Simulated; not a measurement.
## Charge state +1 of In_Si in SiO2 (P3_121)

How does the lattice of SiO2 (P3_121) respond to In_Si at charge +1, and which states lie at the filling edge? The model is a cell of 72 host atoms with 1 Si taken out and 1 In put in.

Method: plane-wave PAW DFT, r2SCAN; relaxation and single points of a defect supercell at fixed charge in a uniform background.

### Step 1. Starting point

The cell holds 72 atoms: 23 Si, 48 O and 1 In. Cell: a = 9.842 Å, b = 9.842 Å, c = 10.833 Å, α = 90.0°, β = 90.0°, γ = 120.0°. It derives from SiO2 (space group P3_121). Nearest the centre at fractional (0.266, 0.266, 0.500): In10 at 0.00 Å, O9 at 1.61 Å, O14 at 1.61 Å, O16 at 1.62 Å, O4 at 1.62 Å, Si30 at 3.06 Å, Si38 at 3.06 Å, Si12 at 3.06 Å. The cell carries charge +1.

Coordinates:

```xyz
72
Lattice="9.8422 0.0000 0.0000 -4.9211 8.5236 0.0000 0.0000 0.0000 10.8331" Properties=species:S:1:pos:R:3 pbc="T T T"
Si    1.3066    2.2631    0.0000
Si   -1.1539    1.9987    3.6110
Si    2.3079    0.0000    1.8055
O     0.3072    1.7610    4.2497
O     0.7818    3.6474    0.6387
O    -1.0891    3.1152    2.4442
O     1.3715    1.1466    1.1668
O     3.2424    0.6144    2.9723
O     2.7678    2.5008    4.7778
In    1.3066    2.2631    5.4165
Si   -1.1539    1.9987    9.0276
Si    2.3079    0.0000    7.2220
O     0.3072    1.7610    9.6663
O     0.7818    3.6474    6.0552
O    -1.0891    3.1152    7.8608
O     1.3715    1.1466    6.5833
O     3.2424    0.6144    8.3889
O     2.7678    2.5008   10.1944
Si   -1.1539    6.5249    0.0000
Si   -3.6145    6.2605    3.6110
Si   -0.1527    4.2618    1.8055
O    -2.1533    6.0228    4.2497
O    -1.6787    7.9092    0.6387
O    -3.5496    7.3770    2.4442
O    -1.0891    5.4084    1.1668
O     0.7818    4.8762    2.9723
O     0.3072    6.7626    4.7778
Si   -1.1539    6.5249    5.4165
Si   -3.6145    6.2605    9.0276
Si   -0.1527    4.2618    7.2220
O    -2.1533    6.0228    9.6663
O    -1.6787    7.9092    6.0552
O    -3.5496    7.3770    7.8608
O    -1.0891    5.4084    6.5833
O     0.7818    4.8762    8.3889
O     0.3072    6.7626   10.1944
Si    6.2277    2.2631    0.0000
Si    3.7672    1.9987    3.6110
Si    7.2290    0.0000    1.8055
O     5.2283    1.7610    4.2497
O     5.7029    3.6474    0.6387
O     3.8320    3.1152    2.4442
O     6.2926    1.1466    1.1668
O     8.1635    0.6144    2.9723
O     7.6889    2.5008    4.7778
Si    6.2277    2.2631    5.4165
Si    3.7672    1.9987    9.0276
Si    7.2290    0.0000    7.2220
O     5.2283    1.7610    9.6663
O     5.7029    3.6474    6.0552
O     3.8320    3.1152    7.8608
O     6.2926    1.1466    6.5833
O     8.1635    0.6144    8.3889
O     7.6889    2.5008   10.1944
Si    3.7672    6.5249    0.0000
Si    1.3066    6.2605    3.6110
Si    4.7684    4.2618    1.8055
O     2.7678    6.0228    4.2497
O     3.2424    7.9092    0.6387
O     1.3715    7.3770    2.4442
O     3.8320    5.4084    1.1668
O     5.7029    4.8762    2.9723
O     5.2283    6.7626    4.7778
Si    3.7672    6.5249    5.4165
Si    1.3066    6.2605    9.0276
Si    4.7684    4.2618    7.2220
O     2.7678    6.0228    9.6663
O     3.2424    7.9092    6.0552
O     1.3715    7.3770    7.8608
O     3.8320    5.4084    6.5833
O     5.7029    4.8762    8.3889
O     5.2283    6.7626   10.1944
```

Screening for the image-charge correction: ε∞ = (2.49, 2.49, 2.52), ε0 = (4.64, 4.64, 4.86), computed on the host (DFPT, PBEsol, on the r2SCAN cell), and a cell off the functional's own equilibrium shifts the ionic part.

The cell's shortest repeat is 9.8 Å.

The total moment is held at 2 μB.

### Step 2. Geometry, r2SCAN

Random displacements of about 0.05 Å break the site symmetry at the start, so that the relaxation can reach a distorted minimum if there is one. Forces are taken at one point at (¼, ¼, ¼). The cell holds 1 electron fewer than the neutral one, with a uniform background that keeps it neutral on the whole. The moment is locked at 2 μB to get this spin state; other moments, where tried, are runs of their own.

Input file qp1_M2.relax/input.yaml:

```yaml
crystal:
  lattice:
    - [4.92110207, 0.0, 0.0]
    - [-2.46055103, 4.2617994, 0.0]
    - [0.0, 0.0, 5.41653476]
  atoms:
    - { symbol: Si, position: [0.53102872, 0.53102872, 0.0] }
    - { symbol: Si, position: [0.0, 0.46897128, 0.66666667] }
    - { symbol: Si, position: [0.46897128, 0.0, 0.33333333] }
    - { symbol: O, position: [0.26903805, 0.413213, 0.78458424] }
    - { symbol: O, position: [0.586787, 0.85582505, 0.11791757] }
    - { symbol: O, position: [0.14417495, 0.73096195, 0.4512509] }
    - { symbol: O, position: [0.413213, 0.26903805, 0.21541576] }
    - { symbol: O, position: [0.73096195, 0.14417495, 0.5487491] }
    - { symbol: O, position: [0.85582505, 0.586787, 0.88208243] }
  supercell: [2, 2, 2]
  defects: [{ substitution: { at: 9, symbol: In } }]
total_charge: 1
basis:
  ecutwfc: 500
  xc_grid: 2
hamiltonian:
  xc: r2scan
  pseudopotentials: { kind: paw, paw: { folder: soft_1 } }
kpoints:
  mp_grid: { grid: [1, 1, 1], shift: [0.25, 0.25, 0.25] }
magnetization:
  spin_polarized: true
  initial_magnetization: 2
  spin_locking: { lock_magnetization: hard }
scf:
  occupations: { method: fixed }
  max_iter: 100
output:
  forces: true
  charged_corrections: { epsilon: [2.49, 2.49, 2.52], static_epsilon: [4.64, 4.64, 4.86] }
relax:
  f_tol: 0.02
  max_steps: 80
  random_displacement: { amplitude: 0.05, seed: 50 }
checkpoint:
  write: "../qp1_M2.relax.run"
  compress: false
  write_wavefunctions: true
  write_every: 100000
```

Launch:

```console
> dft run input.yaml --threads 4 --pin off --max-ram 15073MiB --backend cpu --events-out ev --progress --plain --runs-dir out
```

Numbers of over 12 decimals in the logs are rounded to 6 here.

The program printed:

```text
[... repeated set-up lines and file paths are left out, and long positions are rounded to six places ...]
Warning: This run holds its total moment fixed (magnetization.spin_locking.lock_magnetization: hard) and mixes its density by anderson or broyden (scf.mixing.algorithm, typed or taken by auto). [...]
Engine: dft, x86_64-unknown-linux-gnu
Pseudopotentials: kind: paw
Pseudopotential: Si, paw, valence charge 4, recommended cutoff 500 eV (meta_gga), soft_1/Si.paw
Pseudopotential: O, paw, valence charge 6, recommended cutoff 500 eV (meta_gga), soft_1/O.paw
Pseudopotential: In, paw, valence charge 13, recommended cutoff 500 eV (meta_gga), soft_1/In.paw
Functional definition: r2SCAN
  parameter k0 = 0.174
  parameter k1 = 0.065
  parameter a1 = 4.9479
  exchange = r2scan_x(k0 = k0, k1 = k1, a1 = a1)
  correlation = r2scan_c
Crystal: 72 atoms, lattice volume = 908.797 Å³
Basis set: ecut = 500 eV, 23025 PW (Γ), exchange–correlation on 144×144×160 points (8 copies of the dense FFT grid, shifted against one another)
Bands: 269, of which v1, the nominal top of the filled ones, is band 196 counted from 1 (195 counted from 0)
Symmetry: 1 space group operations
k-points: 1
Non-local potential: Si, projectors of the file, l = 0: 2, l = 1: 2, l = 2: 1
Non-local potential: O, projectors of the file, l = 0: 2, l = 1: 2, l = 2: 1
Non-local potential: In, projectors of the file, l = 0: 2, l = 1: 2, l = 2: 2, l = 3: 1
PAW form: soft (Blöchl's): semilocal exchange-correlation on the pseudo side does not see the compensation charge
PAW frozen core: Si, regenerated for the run's functional (the file was generated under x = pbe(κ = 0.804, μ = 0.219515), c = pbe(β = 0.066725))
PAW frozen core: O, regenerated for the run's functional (the file was generated under x = pbe(κ = 0.804, μ = 0.219515), c = pbe(β = 0.066725))
PAW frozen core: In, regenerated for the run's functional (the file was generated under x = pbe(κ = 0.804, μ = 0.219515), c = pbe(β = 0.066725))
PAW one-centre angular grid: Si, 302 points (default); XC on 160 Gauss nodes
PAW one-centre angular grid: O, 302 points (default); XC on 160 Gauss nodes
PAW one-centre angular grid: In, 590 points (default); XC on 160 Gauss nodes
Initial density: superposition of atomic densities (chi_scale 0.1, normalization cell, long waves kept (reshape's long-wave potential 0.43 eV rms))
Starting moments: Σ|m| = 2 μB on 72 of 72 sites
Initial wavefunctions: pseudopotential atomic-orbital guess
Functional: x = r2scan, c = r2scan; τ floored in thin density (d = 2e-4 eV/Å³)
SCF iter   1: F=—  HF=-47712.723697 eV  |F-HF|=—  |Δ(HF+E_count)|=         —  Δρ=6.93e-2 (↑6.86e-2 ↓6.93e-2)  dr2=1.68e2  dr2_τ=4.35e0  dr2_m=7.31e-1  M=2.000 μB ∫|m|=2.059 μB  β_m=1.20  ethr=3.10e-3  ⟨swp⟩=5.0  Hψ=1952  notcnv=0  defer=140
preconditioner: auto → Resta (q_TF=auto, 2.372 Å⁻¹)  ε∞=2.6  [insulator: Δε(μ)=0.111 eV  Ē_g=19.396 eV  n_scr=212 (ndim 8)  ℏωp=24.4 eV  f_vac=0.005  ε∞_Penn≈2.6]
spin=Collinear: Resta preconditioning applied to the charge; magnetization (m = ρ↑ − ρ↓) channel mixes plain (no charge-response kernel on spin).
SCF iter   2: F=—  HF=-47678.734650 eV  |F-HF|=—  |Δ(HF+E_count)|=    3.40e1  Δρ=3.84e-2 (↑3.37e-2 ↓3.84e-2)  dr2=4.60e1  dr2_τ=5.84e-1  dr2_m=1.13e0  M=2.000 μB ∫|m|=2.404 μB  β_m=1.20  ethr=3.10e-3  ⟨swp⟩=3.0  Hψ=959  notcnv=0  defer=141  κ⁻¹=1.0e0(r=1)
SCF iter   3: F=—  HF=-47675.019599 eV  |F-HF|=—  |Δ(HF+E_count)|=    3.72e0  Δρ=2.90e-2 (↑1.92e-2 ↓2.90e-2)  dr2=1.28e1  dr2_τ=3.15e-1  dr2_m=1.60e0  M=2.000 μB ∫|m|=2.603 μB  β_m=1.20  ethr=3.10e-3  ⟨swp⟩=3.0  Hψ=955  notcnv=0  defer=141  κ⁻¹=4.1e-1(r=2)
SCF iter   4: F=—  HF=-47675.332636 eV  |F-HF|=—  |Δ(HF+E_count)|=   3.13e-1  Δρ=1.57e-2 (↑1.42e-2 ↓1.57e-2)  dr2=4.98e0  dr2_τ=9.00e-2  dr2_m=1.25e-1  M=2.000 μB ∫|m|=2.337 μB  β_m=1.20  ethr=3.10e-3  ⟨swp⟩=2.0  Hψ=756  notcnv=0  defer=141  κ⁻¹=5.5e-2(r=3)
SCF iter   5: F=—  HF=-47675.720249 eV  |F-HF|=—  |Δ(HF+E_count)|=   3.88e-1  Δρ=1.35e-2 (↑9.61e-3 ↓1.35e-2)  dr2=2.96e0  dr2_τ=6.27e-2  dr2_m=2.27e-1  M=2.000 μB ∫|m|=2.274 μB  β_m=1.20  ethr=1.27e-3  ⟨swp⟩=2.0  Hψ=678  notcnv=0  defer=142  κ⁻¹=3.0e-2(r=4)
SCF iter   6: F=—  HF=-47675.859631 eV  |F-HF|=—  |Δ(HF+E_count)|=   1.39e-1  Δρ=9.50e-3 (↑7.77e-3 ↓9.50e-3)  dr2=1.45e0  dr2_τ=2.99e-2  dr2_m=8.78e-2  M=2.000 μB ∫|m|=2.270 μB  β_m=1.20  ethr=7.54e-4  ⟨swp⟩=2.5  Hψ=681  notcnv=0  defer=142  κ⁻¹=7.1e-3(r=5)
SCF iter   7: F=—  HF=-47676.019896 eV  |F-HF|=—  |Δ(HF+E_count)|=   1.60e-1  Δρ=8.63e-3 (↑2.63e-3 ↓8.63e-3)  dr2=1.05e0  dr2_τ=1.79e-2  dr2_m=1.36e-1  M=2.000 μB ∫|m|=2.256 μB  β_m=1.20  ethr=3.71e-4  ⟨swp⟩=2.0  Hψ=581  notcnv=0  defer=142  κ⁻¹=4.0e-3(r=6)
SCF iter   8: F=—  HF=-47676.018047 eV  |F-HF|=—  |Δ(HF+E_count)|=   1.85e-3  Δρ=3.66e-3 (↑2.03e-3 ↓3.66e-3)  dr2=2.28e-1  dr2_τ=3.79e-3  dr2_m=2.10e-2  M=2.000 μB ∫|m|=2.228 μB  β_m=1.20  ethr=2.69e-4  ⟨swp⟩=2.0  Hψ=484  notcnv=0  defer=142  κ⁻¹=1.4e-3(r=7)
SCF iter   9: F=—  HF=-47676.044479 eV  |F-HF|=—  |Δ(HF+E_count)|=   2.64e-2  Δρ=1.86e-3 (↑8.49e-4 ↓1.86e-3)  dr2=5.62e-2  dr2_τ=1.21e-3  dr2_m=7.24e-3  M=2.000 μB ∫|m|=2.227 μB  β_m=1.20  ethr=5.81e-5  ⟨swp⟩=2.5  Hψ=411  notcnv=0  defer=142  κ⁻¹=4.6e-4(r=8)
SCF iter  10: F=—  HF=-47676.047746 eV  |F-HF|=—  |Δ(HF+E_count)|=   3.27e-3  Δρ=1.36e-3 (↑5.51e-4 ↓1.36e-3)  dr2=3.64e-2  dr2_τ=5.29e-4  dr2_m=3.37e-3  M=2.000 μB ∫|m|=2.227 μB  β_m=1.20  ethr=1.43e-5  ⟨swp⟩=2.0  Hψ=689  notcnv=0  defer=142  κ⁻¹=1.2e-4(r=8)
SCF iter  11: F=—  HF=-47676.048846 eV  |F-HF|=—  |Δ(HF+E_count)|=   1.10e-3  Δρ=6.93e-4 (↑3.54e-4 ↓6.93e-4)  dr2=8.39e-3  dr2_τ=1.44e-4  dr2_m=8.18e-4  M=2.000 μB ∫|m|=2.224 μB  β_m=1.20  ethr=9.28e-6  ⟨swp⟩=2.0  Hψ=410  notcnv=0  defer=142  κ⁻¹=1.3e-4(r=8)
SCF iter  12: F=—  HF=-47676.050437 eV  |F-HF|=—  |Δ(HF+E_count)|=   1.59e-3  Δρ=3.87e-4 (↑2.51e-4 ↓3.87e-4)  dr2=3.18e-3  dr2_τ=4.51e-5  dr2_m=1.68e-4  M=2.000 μB ∫|m|=2.223 μB  β_m=1.20  ethr=2.14e-6  ⟨swp⟩=1.5  Hψ=473  notcnv=0  defer=142  κ⁻¹=4.1e-5(r=8)
SCF iter  13: F=—  HF=-47676.051125 eV  |F-HF|=—  |Δ(HF+E_count)|=   6.88e-4  Δρ=1.85e-4 (↑1.16e-4 ↓1.85e-4)  dr2=5.38e-4  dr2_τ=1.26e-5  dr2_m=3.11e-5  M=2.000 μB ∫|m|=2.223 μB  β_m=1.20  ethr=8.12e-7  ⟨swp⟩=2.0  Hψ=708  notcnv=0  defer=142  κ⁻¹=2.8e-5(r=8)
SCF iter  14: F=—  HF=-47676.051285 eV  |F-HF|=—  |Δ(HF+E_count)|=   1.60e-4  Δρ=1.34e-4 (↑6.95e-5 ↓1.34e-4)  dr2=2.68e-4  dr2_τ=4.43e-6  dr2_m=2.70e-5  M=2.000 μB ∫|m|=2.224 μB  β_m=1.20  ethr=1.37e-7  ⟨swp⟩=2.5  Hψ=831  notcnv=0  defer=142  κ⁻¹=4.1e-5(r=8)
[...]
relax step  10: F+E_penalty+E_count = -47689.78033825 eV  Δ(F+E_penalty+E_count) = -9.258e-4 eV  max|allowed force component| = 4.162e-2 eV/Å  Δτ_max = 0.0093 Å  (17 SCF iters, dr2 threshold 3.26e-6 eV, accepted)
relax step  11: F+E_penalty+E_count = -47689.78071267 eV  Δ(F+E_penalty+E_count) = -3.744e-4 eV  max|allowed force component| = 1.116e-2 eV/Å  Δτ_max = 0.0045 Å  (14 SCF iters, dr2 threshold 4.56e-7 eV, accepted)
iter 1 solved again at ethr=7.18e-12 eV; its pass at ethr=3.10e-3 eV (dr2=2.82e-8 eV) is discarded
SCF iter   1: F=—  HF=-47689.780713 eV  |F-HF|=—  |Δ(HF+E_count)|=         —  Δρ=1.34e-6 (↑6.08e-7 ↓1.34e-6)  dr2=2.83e-8  dr2_τ=5.20e-10  dr2_m=3.19e-9  M=2.000 μB ∫|m|=2.316 μB  β_m=1.20  ethr=7.18e-12  ⟨swp⟩=1.0  Hψ=1224  notcnv=0  defer=138
SCF iter   2: F=—  HF=-47689.780713 eV  |F-HF|=—  |Δ(HF+E_count)|=   2.65e-9  Δρ=1.02e-6 (↑5.44e-7 ↓1.02e-6)  dr2=1.34e-8  dr2_τ=4.12e-10  dr2_m=2.63e-9  M=2.000 μB ∫|m|=2.316 μB  β_m=1.20  ethr=7.18e-12  ⟨swp⟩=1.0  Hψ=1252  notcnv=0  κ⁻¹=1.0e0(r=1)
SCF iter   3: F=—  HF=-47689.780713 eV  |F-HF|=—  |Δ(HF+E_count)|=   2.86e-9  Δρ=1.17e-6 (↑4.00e-7 ↓1.17e-6)  dr2=1.71e-8  dr2_τ=3.79e-10  dr2_m=2.90e-9  M=2.000 μB ∫|m|=2.316 μB  β_m=1.20  ethr=3.42e-12  ⟨swp⟩=2.5  Hψ=939  notcnv=0  κ⁻¹=5.6e-1(r=2)
SCF iter   4: F=-47689.780713 eV  HF=-47689.780713 eV  |F-HF|=8.51e-10  |Δ(HF+E_count)|=  4.80e-10  Δρ=7.33e-7 (↑3.54e-7 ↓7.33e-7)  dr2=9.40e-9  dr2_τ=1.35e-10  dr2_m=7.85e-10  M=2.000 μB ∫|m|=2.316 μB  ethr=3.42e-12  ⟨swp⟩=2.5  Hψ=921  notcnv=0
SCF 12 converged in 4 iterations: F = -47689.780713 eV  dr2 = 9.40e-9
relax step  12: F+E_penalty+E_count = -47689.78071268 eV  Δ(F+E_penalty+E_count) = -1.116e-8 eV  max|allowed force component| = 1.116e-2 eV/Å  Δτ_max = 0.0000 Å  (4 SCF iters, accepted)
NSCF: frozen V_eff on 1 k-points
the band table was solved once a step of the walk had ended and its energy, with any forces and stress, was formed, with the checks that follow a solve (2862 applications of the Hamiltonian). They found nothing against the state; [...]
iter 1 solved again at ethr=2.29e-12 eV; its pass at ethr=3.10e-3 eV (dr2=8.99e-9 eV) is discarded
SCF iter   1: F=—  HF=-47689.780713 eV  |F-HF|=—  |Δ(HF+E_count)|=         —  Δρ=7.34e-7 (↑3.54e-7 ↓7.34e-7)  dr2=9.35e-9  dr2_τ=1.35e-10  dr2_m=7.97e-10  M=2.000 μB ∫|m|=2.316 μB  β_m=1.20  ethr=2.29e-12  ⟨swp⟩=2.5  Hψ=1864  notcnv=0
SCF iter   2: F=—  HF=-47689.780713 eV  |F-HF|=—  |Δ(HF+E_count)|=   1.19e-9  Δρ=1.31e-6 (↑3.33e-7 ↓1.31e-6)  dr2=2.06e-8  dr2_τ=4.79e-10  dr2_m=4.10e-9  M=2.000 μB ∫|m|=2.316 μB  β_m=1.20  ethr=2.29e-12  ⟨swp⟩=3.0  Hψ=942  notcnv=0  κ⁻¹=1.0e0(r=1)
SCF iter   3: F=-47689.780713 eV  HF=-47689.780713 eV  |F-HF|=6.26e-10  |Δ(HF+E_count)|=  6.69e-10  Δρ=5.61e-7 (↑2.67e-7 ↓5.61e-7)  dr2=5.06e-9  dr2_τ=9.44e-11  dr2_m=5.60e-10  M=2.000 μB ∫|m|=2.316 μB  ethr=2.29e-12  ⟨swp⟩=2.0  Hψ=931  notcnv=0
SCF 13 converged in 3 iterations: F = -47689.780713 eV  dr2 = 5.06e-9
NSCF: frozen V_eff on 1 k-points
the band table was solved once a step of the walk had ended and its energy, with any forces and stress, was formed, with the checks that follow a solve (1876 applications of the Hamiltonian). They found nothing against the state; [...]
SCF converged after 3 iterations
Stability not checked: this state was not tested for a lower state beside it, because the mixer in use, unlike msr1, does not test its closes by its own steps (another_mixer; see scf.mixing.algorithm and scf.lower_state_search)
Magnetization: 2.0000 μB (197.0000 up, 195.0000 down)
Absolute magnetization: 2.3175 μB (∫|ρ↑−ρ↓|, with the PAW one-centre terms)
Spin contamination: 0.0088 ħ² per cell (⟨S²⟩ above its minimum at these occupations)
Per-site moments (μB) at R_I (Å): [(-0.000446979, 0.667288), (-0.00214451, 0.660577), (-0.000259732, 0.663718), [... 69 left out ...]
Free energy (F): -47689.780713 eV
Harris-Foulkes:  -47689.780713 eV  (|F-HF|=6.26e-10)
Internal energy: -47689.780713 eV  (E = F + TS)
E sigma→0 (E₀):  -47689.780713 eV
Fermi energy:    2.322741 (↑ 2.154154, ↓ 2.322741) eV
--- Per-component energies (eV) ---
  E_band       = -1954.922189
  E_kinetic    = 9548.911656
  E_local      = -24426.613847  (includes V_loc(G=0)·N_el)
  E_nonlocal   = 3299.353664
  E_hartree    = 9014.830575
  E_xc         = -4784.474098
  E_vxc        = -6243.709963  (∫ρ·V_xc dr)
  E_paw        = -24120.530233  (= ΣΔE_a)
  E_vpaw       = -2554.498138  (= ΣTr[D̂ρ^β])
  E_aug_tail   = 0.013455  (compensation charges beyond the density's cutoff)
  E_vtau       = 391.959886  (kinetic-family band-sum trace: ∫τ·v_τ [+ j·A + Jᵃ·Aᵃ] dr)
  E_ewald      = -16218.946300
  E_core_change = -2.325586  (= ΣΔE_core)
  E_smearing   = -0.000000  (= −TS)
  E_closure    = -0.000000  (closes the sum)
  E_deformation_potential = 12.031472  (in the stress; not in F)
  Σ components = -47689.780713   (vs F -47689.780713, Δ=0.00e0)
--- Forces (eV/Å), atoms counted from 1 ---
  atom   1  Si    -0.00462005     0.00222638     0.00201053
  atom   2  Si    -0.00893633     0.00395132     0.00169315
  [... 1 atom left out ...]
  atom   4  O      0.00174320    -0.00505290     0.00297416
  [... 4 atoms left out ...]
  atom   9  O     -0.00985859    -0.00101248     0.00652205
  atom  10  In     0.00531085     0.00602856    -0.00571278
  [... 1 atom left out ...]
  atom  12  Si     0.00722967    -0.00600539     0.00507932
  [... 1 atom left out ...]
  atom  14  O     -0.00400126    -0.00676169     0.00382224
  [... 1 atom left out ...]
  atom  16  O     -0.00530117     0.00552473    -0.00051180
  [... 13 atoms left out ...]
  atom  30  Si     0.00912577    -0.00017895    -0.00994558
  [... 1 atom left out ...]
  atom  32  O      0.00066204     0.00158325    -0.00440482
  [... 5 atoms left out ...]
  atom  38  Si     0.00339508     0.00045990     0.00459773
  [... 34 atoms left out ...]
  max |Σ_I F_I| component: 3.21e-3 eV/Å
--- Charged-cell corrections in eV (Makov–Payne, q = +1.000 e, ε = [4.640, 4.640, 4.860]) ---
  F (periodic)     = -47689.780713  (uncorrected; the corrections below are reported, never added to it)
  E_corr1          = +0.447975  (monopole, q²α_M/2ε̄L, of the cell on which ε is isotropic)
  F Makov-Payne    = -47689.332738  (F + E_corr1; no measured alignment; for a localised charge, not one spread in a band: unchecked)
  no potential alignment in this run, which stands beside a crystal: run the host's input off dft write-host-input, and read the two finished runs by dft place-levels (neither reads a slab, a wire or a sheet, whose cell leaves a vacuum)
--- Band table (eV) ---
  k-point 0 ↑: bands = ["-18.0540", "-17.9744", "-17.8407", "-17.8005", [... 261 left out ...] "15.0140", "15.0497", "15.1245", "15.1729"]
  k-point 0 ↓: bands = ["-17.9892", "-17.8903", "-17.7967", "-17.7559", [... 261 left out ...] "15.0320", "15.0763", "15.1383", "15.1904"]
--- Relaxed structure (12 steps of the walk, 11 accepted, 0 SCFs on fresh bases) ---
  F+E_penalty+E_count = -47689.78071268 eV   max|allowed force component| = 1.116e-2 eV/Å
  atoms:
    - { symbol: Si, position: [0.274209, 0.274228, -5.6230277946287665e-5] }
    - { symbol: Si, position: [-0.006079, 0.223279, 0.322276] }
    [... 1 atom left out ...]
    - { symbol: O, position: [0.131940, 0.188347, 0.361284] }
    [... 4 atoms left out ...]
    - { symbol: O, position: [0.491018, 0.320179, 0.433884] }
    - { symbol: In, position: [0.287029, 0.288131, 0.499692] }
    [... 1 atom left out ...]
    - { symbol: Si, position: [0.223255, -0.005191, 0.677318] }
    [... 1 atom left out ...]
    - { symbol: O, position: [0.319779, 0.492302, 0.564353] }
    [... 1 atom left out ...]
    - { symbol: O, position: [0.188475, 0.133021, 0.638337] }
    [... 13 atoms left out ...]
    - { symbol: Si, position: [0.228419, 0.523820, 0.674759] }
    [... 1 atom left out ...]
    - { symbol: O, position: [0.288257, 0.944735, 0.557439] }
    [... 5 atoms left out ...]
    - { symbol: Si, position: [0.522968, 0.227493, 0.324589] }
    [... 34 atoms left out ...]
```

Wall time 12 min (4 threads of Intel Xeon Platinum 8375C at 2.90GHz (Ice Lake), shared host); peak memory 3.8 GiB.

The steps of the relaxation:

```csv
step,energy less that of the first step (eV),largest force component (eV/Å)
1,0.0000,16.1606
2,-9.8459,5.2813
3,-12.6659,2.5226
4,-13.6036,0.4059
5,-13.7015,0.3083
6,-13.7092,0.1234
7,-13.7030,0.1951
8,-13.7229,0.0868
9,-13.7281,0.0812
10,-13.7290,0.0416
11,-13.7294,0.0112
12,-13.7294,0.0112
```

Relaxation step 7 was tried and not accepted.

The atoms that moved most (Å, from the sites as typed, ahead of the random displacement, the mean shift of all atoms taken out):

```csv
atom,dx,dy,dz,length
O14,-0.053,0.552,0.061,0.558
O9,0.493,0.231,-0.075,0.550
O16,-0.167,-0.010,0.334,0.374
O4,0.068,-0.152,-0.334,0.373
O34,-0.213,0.197,0.127,0.317
O40,0.270,-0.097,-0.121,0.311
Si38,0.264,-0.056,-0.093,0.286
Si30,-0.173,0.206,0.090,0.284
```

The largest force component ends at 0.0112 eV/Å, within the tolerance of 0.02 eV/Å. The energy fell by 13.73 eV, counted from the randomly displaced start.

Neighbours of In10 at the end:

```csv
atom,distance (Å)
O14,1.996
O9,2.001
O4,2.011
O16,2.012
Si2,3.253
Si12,3.259
Si30,3.263
Si38,3.276
```

(Part 1 of 2 ends here.)

[Logs are printed without paths, hosts, clocks, repeated set-up lines and the standing remarks that a program may print on its own settings, such as how far it seeks lower states.]

[Hosts, paths, dates, database ids (printed as entryN), source tags and the programs' standing remarks are cut or masked in the printed files.]

[A defect's name tells the site on which it was built; relaxed atoms can leave that site.]

[For some hosts the program warned that the k-mesh of the response run may be too coarse for force constants and the static dielectric constant; such warnings are not shown here.]
